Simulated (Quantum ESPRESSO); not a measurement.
**EuO: parallel and opposed starts**

Aim: find out which collinear order of EuO costs least.

Program: Quantum ESPRESSO 7.5. Level of theory: PBE with U = 6 eV on Eu f (atomic projectors); plane waves with SSSP 1.3 efficiency PBE potentials, no spin-orbit coupling. Results are calculated unless marked as measured.

## (1) Starting point

The structure is cubic, space group Fm-3m (No. 225). The conventional cell has a = 5.144 Å, b = 5.144 Å, c = 5.144 Å, α = 90.00°, β = 90.00°, γ = 90.00°. Eu has 6 O at 2.57 Å nearest. Nearest to O lie 6 Eu at 2.57 Å. Farther neighbours and most contacts between anions are not listed.

The cell comes from the Crystallography Open Database.

## (2) Run 1 (ferro +)

The signs are those of the starting moments on the seeded atoms, the atoms that are given a moment.

pw.in

```
&CONTROL
  calculation = 'scf'
  prefix = 'pwscf'
  outdir = './tmp'
  pseudo_dir = './pseudo'
  disk_io = 'nowf'
/
&SYSTEM
  ibrav = 0
  celldm(1) = 8
  nat = 2
  ntyp = 2
  ecutwfc = 55
  ecutrho = 440
  nbnd = 22
  occupations = 'smearing'
  smearing = 'fd'
  degauss = 0.00367493
  nspin = 2
  starting_magnetization(1) = 0.4118
  starting_magnetization(2) = 0
/
&ELECTRONS
  conv_thr = 4d-09
  electron_maxstep = 150
  mixing_beta = 0.3
/
ATOMIC_SPECIES
Eu    151.9640 Eu.paw.z_17.atompaw.wentzcovitch.v1.2.upf
O      15.9990 O.pbe-n-kjpaw_psl.0.1.UPF
CELL_PARAMETERS alat
   0.0000000000000    0.6075351382789    0.6075351382789
   0.6075351382789    0.0000000000000    0.6075351382789
   0.6075351382789    0.6075351382789    0.0000000000000
ATOMIC_POSITIONS crystal
Eu      0.0000000000    0.0000000000    0.0000000000
O       0.5000000000    0.5000000000    0.5000000000
K_POINTS automatic
8 8 8 0 0 0
HUBBARD {atomic}
U Eu-4f 6.0000
```

Started as:

```console
$ OMP_NUM_THREADS=1 mpirun -n 4 pw.x -nk 4 -in pw.in > pw.out
```

The program printed:

```text
Program PWSCF v.7.5 starts

     file Eu.paw.z_17.atompaw.wentzcovitch.v1.2.upf: wavefunction(s)  6S 0P 5D 0D 4F 0F renormalized
     file O.pbe-n-kjpaw_psl.0.1.UPF: wavefunction(s)  2P renormalized
     Message from routine setup:
     using ibrav=0 with symmetry is DISCOURAGED, use correct ibrav instead

     K-points division:     npool     =       4
     Subspace diagonalization in iterative solution of the eigenvalue problem:

     G-vector sticks info
     --------------------
     sticks:   dense  smooth     PW     G-vecs:    dense   smooth      PW
     Sum        1417     721    211                35749    12627    2109

     Using Slab Decomposition

     bravais-lattice index     =            0
     lattice parameter (alat)  =       8.0000  a.u.
     unit-cell volume          =     229.6224 (a.u.)^3
     number of atoms/cell      =            2
     number of atomic types    =            2
     number of electrons       =        23.00
     number of Kohn-Sham states=           22
     kinetic-energy cutoff     =      55.0000  Ry
     charge density cutoff     =     440.0000  Ry
     scf convergence threshold =      4.0E-09
     mixing beta               =       0.3000
     number of iterations used =            8  plain     mixing
     Exchange-correlation= SLA  PW   PBX  PBC
                           (   1   4   3   4   0   0   0)
     Hubbard projectors: atomic
     Hubbard parameters of DFT+U (Dudarev formulation) in eV:
     U(Eu-4f) =  6.0000

     Internal variables: lda_plus_u =T, lda_plus_u_kind = 0

     Internal variables: orbital_resolved =F, hub_pot_fix =F, apply_U = F

     celldm(1)=   8.000000  celldm(2)=   0.000000  celldm(3)=   0.000000
     celldm(4)=   0.000000  celldm(5)=   0.000000  celldm(6)=   0.000000

     crystal axes: (cart. coord. in units of alat)
               a(1) = (   0.000000   0.607535   0.607535 )
               a(2) = (   0.607535   0.000000   0.607535 )
               a(3) = (   0.607535   0.607535   0.000000 )

     reciprocal axes: (cart. coord. in units 2 pi/alat)
               b(1) = ( -0.822998  0.822998  0.822998 )
               b(2) = (  0.822998 -0.822998  0.822998 )
               b(3) = (  0.822998  0.822998 -0.822998 )

     PseudoPot. # 1 for Eu read from file:
     Eu.paw.z_17.atompaw.wentzcovitch.v1.2.upf
     Pseudo is Projector augmented-wave + core cor, Zval = 17.0
     Generated using ATOMPAW code
     Shape of augmentation charge: BESSEL
     Using radial grid of 1109 points,  8 beta functions with:
                l(1) =   0
                l(2) =   0
                l(3) =   1
                l(4) =   1
                l(5) =   2
                l(6) =   2
                l(7) =   3
                l(8) =   3
     Q(r) pseudized with 0 coefficients

     PseudoPot. # 2 for O  read from file:
     O.pbe-n-kjpaw_psl.0.1.UPF
     Pseudo is Projector augmented-wave + core cor, Zval =  6.0
     Generated using "atomic" code by A. Dal Corso  v.5.0.99 svn rev. 10869
     Shape of augmentation charge: BESSEL
     Using radial grid of 1095 points,  4 beta functions with:
                l(1) =   0
                l(2) =   0
                l(3) =   1
                l(4) =   1
     Q(r) pseudized with 0 coefficients

     atomic species   valence    mass     pseudopotential
     Eu               17.00   151.96400     Eu( 1.00)
     O                 6.00    15.99900     O ( 1.00)

     Starting magnetic structure
     atomic species   magnetization
     Eu              0.412
     O               0.000

     48 Sym. Ops., with inversion, found

   Cartesian axes

     site n.     atom                  positions (alat units)
         1        Eu     tau(   1) = (   0.0000000   0.0000000   0.0000000  )
         2        O      tau(   2) = (   0.6075351   0.6075351   0.6075351  )

     number of k points=    29  Fermi-Dirac smearing, width (Ry)=  0.0037
                       cart. coord. in units 2pi/alat
        k(    1) = (   0.0000000   0.0000000   0.0000000), wk =   0.0019531
        k(    2) = (   0.1028747   0.1028747  -0.1028747), wk =   0.0156250
        k(    3) = (   0.2057494   0.2057494  -0.2057494), wk =   0.0156250
        k(    4) = (   0.3086241   0.3086241  -0.3086241), wk =   0.0156250
        k(    5) = (  -0.4114988  -0.4114988   0.4114988), wk =   0.0078125
        [... 24 further k-points ...]

     Dense  grid:    35749 G-vectors     FFT dimensions: (  45,  45,  45)

     Smooth grid:    12627 G-vectors     FFT dimensions: (  36,  36,  36)

     Generating pointlists ...
     new r_m :   0.2506 (alat units)  2.0049 (a.u.) for type    1
     new r_m :   0.2506 (alat units)  2.0049 (a.u.) for type    2

     Initial potential from superposition of free atoms

     starting charge      22.9953, renormalised to      23.0000

     STARTING HUBBARD OCCUPATIONS:

     =================== HUBBARD OCCUPATIONS ===================
     ------------------------ ATOM    1 ------------------------
     Tr[ns(  1)] (up, down, total) =   6.00000  0.00000  6.00000
     Atomic magnetic moment for atom   1 =   6.00000
     [... lines left out ...]
     Number of occupied Hubbard levels =    6.0000

     Atomic wfc used for Hubbard projectors are NOT orthogonalized

     Starting wfcs are   36 randomized atomic wfcs
     Checking if some PAW data can be deallocated...

     Self-consistent Calculation

     iteration #  1     ecut=    55.00 Ry     beta= 0.30
     Davidson diagonalization with overlap
     ethr =  1.00E-02,  avg # of iterations =  6.1

     =================== HUBBARD OCCUPATIONS ===================
     ------------------------ ATOM    1 ------------------------
     Tr[ns(  1)] (up, down, total) =   6.99387  0.02069  7.01456
     Atomic magnetic moment for atom   1 =   6.97318
     [... lines left out ...]
     Number of occupied Hubbard levels =    7.0146

     total energy              =    -684.23062547 Ry
     estimated scf accuracy    <       0.79246057 Ry

     total magnetization       =     7.00 Bohr mag/cell
     absolute magnetization    =     7.22 Bohr mag/cell

     iteration #  2     ecut=    55.00 Ry     beta= 0.30
     Davidson diagonalization with overlap
     ethr =  3.45E-03,  avg # of iterations =  1.9

     total energy              =    -684.37141121 Ry
     estimated scf accuracy    <       0.12762850 Ry

     total magnetization       =     7.00 Bohr mag/cell
     absolute magnetization    =     7.30 Bohr mag/cell

     iteration #  3     ecut=    55.00 Ry     beta= 0.30
     Davidson diagonalization with overlap
     ethr =  5.55E-04,  avg # of iterations =  2.3

     total energy              =    -684.40947231 Ry
     estimated scf accuracy    <       0.03908145 Ry

     total magnetization       =     7.00 Bohr mag/cell
     absolute magnetization    =     7.26 Bohr mag/cell

     [... further iterations left out ...]

     iteration #  9     ecut=    55.00 Ry     beta= 0.30
     Davidson diagonalization with overlap
     ethr =  1.87E-08,  avg # of iterations =  2.8

     total energy              =    -684.42640319 Ry
     estimated scf accuracy    <       0.00000137 Ry

     total magnetization       =     7.00 Bohr mag/cell
     absolute magnetization    =     7.21 Bohr mag/cell

     iteration # 10     ecut=    55.00 Ry     beta= 0.30
     Davidson diagonalization with overlap
     ethr =  5.97E-09,  avg # of iterations =  2.0

     total energy              =    -684.42640352 Ry
     estimated scf accuracy    <       0.00000011 Ry

     total magnetization       =     7.00 Bohr mag/cell
     absolute magnetization    =     7.21 Bohr mag/cell

     iteration # 11     ecut=    55.00 Ry     beta= 0.30
     Davidson diagonalization with overlap
     ethr =  4.59E-10,  avg # of iterations =  2.1

     total energy              =    -684.42640353 Ry
     estimated scf accuracy    <       0.00000003 Ry

     total magnetization       =     7.00 Bohr mag/cell
     absolute magnetization    =     7.21 Bohr mag/cell

     iteration # 12     ecut=    55.00 Ry     beta= 0.30
     Davidson diagonalization with overlap
     ethr =  1.34E-10,  avg # of iterations =  2.1

     Magnetic moment per site  (integrated on atomic sphere of radius R)
     atom   1 (R=0.251)  charge= 13.8711  magn=  6.7271
     atom   2 (R=0.251)  charge=  6.4905  magn= -0.0896

     End of self-consistent calculation

     =================== HUBBARD OCCUPATIONS ===================
     ------------------------ ATOM    1 ------------------------
     Tr[ns(  1)] (up, down, total) =   6.90009  0.02230  6.92238
     Atomic magnetic moment for atom   1 =   6.87779
     [... lines left out ...]
     Number of occupied Hubbard levels =    6.9224

     [... lines left out ...]
     the Fermi energy is    13.2244 ev

!    total energy              =    -684.42640355 Ry
     total all-electron energy =      -793.273296 Ry
     estimated scf accuracy    <          5.3E-10 Ry
     smearing contrib. (-TS)   =      -0.00007065 Ry
     internal energy E=F+TS    =    -684.42633290 Ry

     The total energy is F=E-TS. E is the sum of the following terms:
     one-electron contribution =     -67.06575892 Ry
     hartree contribution      =      54.02971832 Ry
     xc contribution           =     -28.98286435 Ry
     ewald contribution        =    -176.16117722 Ry
     Hubbard energy            =       0.02658721 Ry
     one-center paw contrib.   =    -466.27283793 Ry

     total magnetization       =     7.00 Bohr mag/cell
     absolute magnetization    =     7.21 Bohr mag/cell

     convergence has been achieved in  12 iterations

=------------------------------------------------------------------------------=
   JOB DONE.
=------------------------------------------------------------------------------=
```

Run time: 17 s. Hardware: 4 MPI ranks of Intel Xeon 6975P-C (Granite Rapids), shared host; peak memory 0.7 GiB; 68 s of CPU time.

Spin moment in the atom's sphere by atom:

```
atom  spin moment in the atom's sphere (μB)
 Eu1                                   6.73
  O2                                  -0.09
```

Numbers from this step:

- smearing term TS: 9.61e-4 eV
- magnetization: 7 μB
- absolute magnetization: 7.207 μB
- final state: ferromagnetic

[end of part 1 of 2]

[Logs and program files are shortened in this print: banners, set-up blocks, solver, clock and traceback lines can be left out without a mark of their own.]

[Logs are printed without paths, hosts, clocks, repeated set-up lines and the standing remarks that a program may print on its own settings, such as how far it seeks lower states.]

[Hosts, paths, dates, database ids (printed as entryN), source tags and the programs' standing remarks are cut or masked in the printed files.]

[Where a cell is said to come from a database of computed structures, the database is the Materials Project.]
